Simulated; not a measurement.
# As (R-3m): coupling and resistivity by level of theory

Aim: compare λ and ρ(T) of As (R-3m) across functionals, potentials and cells. The first relaxation steps of the session are not shown, so no cell shown is the starting entry, unless a step says so.

Calculated with an electronic-structure code; DFT PBE, scalar-relativistic, plane waves, PAW, in the first sound run; inputs show where later runs differ.

**1. The cell after earlier relaxation steps**

The structure is trigonal, space group R-3m (No. 166). The conventional cell has a = 3.807 Å, b = 3.807 Å, c = 10.820 Å, α = 90.00°, β = 90.00°, γ = 120.00°. As has 3 As at 2.55 Å nearest.

**2. Relaxing tightly for phonons**

Residual forces and stress shift phonon frequencies, so the cell is relaxed again, with tight thresholds and the mesh and smearing of this input. Earlier relaxation steps are not shown.

Contents of input.yaml:

```yaml
crystal:
  lattice:
    - [1.9035613042, 1.0990216314, 3.6065400814]
    - [-1.9035613042, 1.0990216314, 3.6065400814]
    - [0.0, -2.1980432628, 3.6065400814]
  atoms:
    - { symbol: As, position: [0.7736933232, 0.7736933232, 0.7736933232] }
    - { symbol: As, position: [0.2263066768, 0.2263066768, 0.2263066768] }
kpoints:
  mp_grid: { grid: [9, 9, 9] }
hamiltonian:
  xc: pbe
scf:
  occupations: { method: methfessel_paxton, width: 0.2 }
output:
  forces: true
  stress: true
  eigenvalues: true
relax:
  adjacent_minimum: "off"
  f_tol: 0.001
  max_steps: 60
  cell: { stress_tol: 0.01 }
```

Run with:

```console
dft run input.yaml --threads 4 --pin off --max-ram 10240MiB --backend cpu --events-out ev --progress --plain --runs-dir out
```

Numbers of over 12 decimals in the logs are rounded to 6 here.

The log of the run:

```text
[the first part of the log is left out]
  E_hartree    = 1885.690154
  E_xc         = -158.043023
  E_vxc        = -157.848999  (∫ρ·V_xc dr)
  E_paw        = -3669.041333  (= ΣΔE_a)
  E_vpaw       = 466.161024  (= ΣTr[D̂ρ^β])
  E_aug_tail   = 0.000017  (compensation charges beyond the density's cutoff)
  E_ewald      = -3204.123954
  E_smearing   = 0.000732  (= −TS)
  E_closure    = 0.000000  (closes the sum)
  Σ components = -9712.281468   (vs F -9712.281468, Δ=0.00e0)
--- Forces (eV/Å), atoms counted from 1 ---
  atom   1  As     0.00000000     0.00000000    -0.00027645
  atom   2  As    -0.00000000    -0.00000000     0.00027645
  max |Σ_I F_I| component: 2.31e-18 eV/Å
--- Stress (GPa, compression-positive) ---
        0.003166      -0.000000      -0.000000
       -0.000000       0.003166      -0.000000
       -0.000000      -0.000000       0.003017
  P = ⅓ Tr σ = 0.0031 GPa (0.031 kbar)
--- Band table (eV; the first three rows and the last of 85) ---
  k-point 0: bands = ["-26.2552", "-26.2552", "-26.2169", "-26.2169", "-26.1862", "-26.1569", "-26.1569", "-26.1437", "-26.1162", "-26.1162", "-4.6587", "3.8848", "7.5454", "8.1045", "8.1045", "11.6250", "12.8034", "12.8034", "16.9607"]
  k-point 1: bands = ["-26.2542", "-26.2521", "-26.2158", "-26.2146", "-26.1856", "-26.1584", "-26.1571", "-26.1457", "-26.1188", "-26.1176", "-4.5004", "3.4121", "7.5833", "7.9835", "7.9932", "11.8699", "12.4973", "12.6862", "16.0482"]
  k-point 2: bands = ["-26.2515", "-26.2433", "-26.2127", "-26.2082", "-26.1838", "-26.1627", "-26.1578", "-26.1517", "-26.1256", "-26.1213", "-4.0310", "2.2348", "7.3268", "7.7157", "8.3373", "11.3274", "12.1117", "12.2705", "15.9741"]
  k-point 84: bands = ["-26.2460", "-26.2439", "-26.2125", "-26.2114", "-26.1829", "-26.1598", "-26.1584", "-26.1476", "-26.1288", "-26.1273", "-3.3679", "0.2664", "6.7686", "7.9844", "9.6774", "10.9923", "11.3412", "12.9285", "17.6113"]
--- Relaxed structure (4 steps of the walk, 4 accepted, 1 SCFs on fresh bases) ---
  F+E_penalty+E_count = -9712.28146768 eV   max|allowed force component| = 2.765e-4 eV/Å   (the final SCF, on the basis selected at the relaxed cell)
  cell:  # Å, volume = 45.2168 Å³
    - [1.904198, 1.099389, 3.599855]
    - [-1.904198, 1.099389, 3.599855]
    - [0, -2.198778, 3.599855]
  atoms:
    - { symbol: As, position: [0.773598, 0.773598, 0.773598] }
    - { symbol: As, position: [0.226402, 0.226402, 0.226402] }
```

Run time: 4.1 s. Hardware: 4 threads of Arm Neoverse V2, shared host; peak memory 0.39 GiB.

The steps of the relaxation:

```csv
step,energy less that of the first step (eV),largest force component (eV/Å),pressure (GPa),volume (Å³)
1,0.0000,0.0033,0.00,45.27
2,0.0000,0.0027,0.00,45.24
3,0.0000,0.0020,-0.01,45.23
4,0.0000,0.0003,0.00,45.22
5,0.0000,0.0003,0.00,45.22
```

The log counts 1 steps on a newly chosen plane-wave basis, not all of them marked here; energy and pressure can jump at such steps.

```csv
"conventional cell, symmetrised",before,after,change
a (Å),3.807,3.808,+0.0 %
b (Å),3.807,3.808,+0.0 %
c (Å),10.820,10.800,-0.2 %
volume (Å³/atom),22.64,22.61,-0.1 %
```

The relaxed structure:

```cif
data_structure
_symmetry_space_group_name_H-M 'P 1'
_symmetry_Int_Tables_number 1
_cell_length_a 4.2182
_cell_length_b 4.2182
_cell_length_c 4.2182
_cell_angle_alpha 53.670
_cell_angle_beta 53.670
_cell_angle_gamma 53.670
_cell_volume 45.22
loop_
_atom_site_label
_atom_site_type_symbol
_atom_site_fract_x
_atom_site_fract_y
_atom_site_fract_z
_atom_site_occupancy
As1 As 0.77360 0.77360 0.77360 1
As2 As 0.22640 0.22640 0.22640 1
```

Numbers from this step:

| Quantity | Value |
| --- | --- |
| pressure | 0.003116 GPa |
| volume per atom | 22.61 Å³ |
| metallic on mesh | yes |
| gap on the k-mesh | 0 eV |

The largest force is now 2.8e-4 eV/Å and the largest stress component 0.0032 GPa.

**3. Relaxing tightly for phonons (LDA, PAW)**

The cell is relaxed at this level, with tight thresholds.

This step: DFT LDA, scalar-relativistic, plane waves, PAW.

input.yaml, as its differences from that of step 2:

```diff
@@ -11,3 +11,3 @@
 hamiltonian:
-  xc: pbe
+  xc: lda
 scf:
```

Total energies of two functionals don't compare.

The log of the run:

```text
[the first part of the log is left out]
  E_xc         = -158.783101
  E_vxc        = -160.151751  (∫ρ·V_xc dr)
  E_paw        = -3506.185421  (= ΣΔE_a)
  E_vpaw       = 455.674740  (= ΣTr[D̂ρ^β])
  E_aug_tail   = 0.000018  (compensation charges beyond the density's cutoff)
  E_ewald      = -3336.306800
  E_core_change = 4.150460  (= ΣΔE_core)
  E_smearing   = -0.000164  (= −TS)
  E_closure    = -0.000000  (closes the sum)
  Σ components = -9547.353851   (vs F -9547.353851, Δ=0.00e0)
--- Forces (eV/Å), atoms counted from 1 ---
  atom   1  As    -0.00000000    -0.00000000     0.00003000
  atom   2  As     0.00000000     0.00000000    -0.00003000
  max |Σ_I F_I| component: 2.31e-18 eV/Å
--- Stress (GPa, compression-positive) ---
        0.000240      -0.000000      -0.000000
       -0.000000       0.000240      -0.000000
       -0.000000      -0.000000       0.000511
  P = ⅓ Tr σ = 0.0003 GPa (0.003 kbar)
--- Band table (eV; the first three rows and the last of 85) ---
[...]
--- Relaxed structure (9 steps of the walk, 8 accepted, 2 SCFs on fresh bases) ---
[...]
cell:  # Å, volume = 40.7872 Å³
    - [1.881032, 1.086014, 3.327676]
    - [-1.881032, 1.086014, 3.327676]
    - [0, -2.172029, 3.327676]
  atoms:
    - { symbol: As, position: [0.769652, 0.769652, 0.769652] }
    - { symbol: As, position: [0.230348, 0.230348, 0.230348] }
```

Run time: 9.5 s. Hardware: 4 threads; peak memory 0.39 GiB.

Step by step:

```csv
step,energy less that of the first step (eV),largest force component (eV/Å),pressure (GPa),volume (Å³)
1,0.0000,0.1495,-4.67,45.27
2,-0.0480,0.1420,1.47,40.23
3,-0.0661,0.0245,0.17,41.06
4,-0.0595,0.3437,-1.92,41.28
5,-0.0691,0.0254,0.03,40.99
6,-0.0700,0.0151,0.06,40.72
7,-0.0700,0.0009,0.01,40.79
8,-0.0700,0.0000,0.00,40.79
9,-0.0693,0.0000,-0.01,40.79
10,-0.0693,0.0000,0.00,40.79
11,-0.0693,0.0000,0.00,40.79
```

The log counts 2 steps on a newly chosen plane-wave basis, not all of them marked here; energy and pressure can jump at such steps. Relaxation step 4 was tried and not accepted.

```csv
"conventional cell, symmetrised",before,after,change
a (Å),3.807,3.762,-1.2 %
b (Å),3.807,3.762,-1.2 %
c (Å),10.820,9.983,-7.7 %
volume (Å³/atom),22.64,20.39,-9.9 %
```

The atoms that moved most (Å, as changes of fractional coordinates times the final cell):

```csv
atom,dx,dy,dz,length
As1,0.000,0.000,-0.040,0.040
As2,0.000,0.000,0.040,0.040
```

The relaxed structure:

```cif
data_structure
_symmetry_space_group_name_H-M 'P 1'
_symmetry_Int_Tables_number 1
_cell_length_a 3.9738
_cell_length_b 3.9738
_cell_length_c 3.9738
_cell_angle_alpha 56.505
_cell_angle_beta 56.505
_cell_angle_gamma 56.505
_cell_volume 40.79
loop_
_atom_site_label
_atom_site_type_symbol
_atom_site_fract_x
_atom_site_fract_y
_atom_site_fract_z
_atom_site_occupancy
As1 As 0.76965 0.76965 0.76965 1
As2 As 0.23035 0.23035 0.23035 1
```

Numbers from this step:

```yaml
gap_by_band_count: 0.08602 eV
pressure: 3.30e-4 GPa
volume_per_atom: 20.39 Å³
metallic_on_mesh: no
gap_on_the_k_mesh: 0.08602 eV
direct_gap_on_mesh: 0.6040 eV
vbm_k: 0.2222, 0.2222, 0.3333
cbm_k: 0, 0, 0.4444
```

The largest force is now 3.0e-5 eV/Å and the largest stress component 5.1e-4 GPa, small enough for phonons.

(Part 1 of 5 ends here.)

[Logs are printed without paths, hosts, clocks, repeated set-up lines and the standing remarks that a program may print on its own settings, such as how far it seeks lower states.]

[Hosts, paths, dates, database ids (printed as entryN), source tags and the programs' standing remarks are cut or masked in the printed files.]
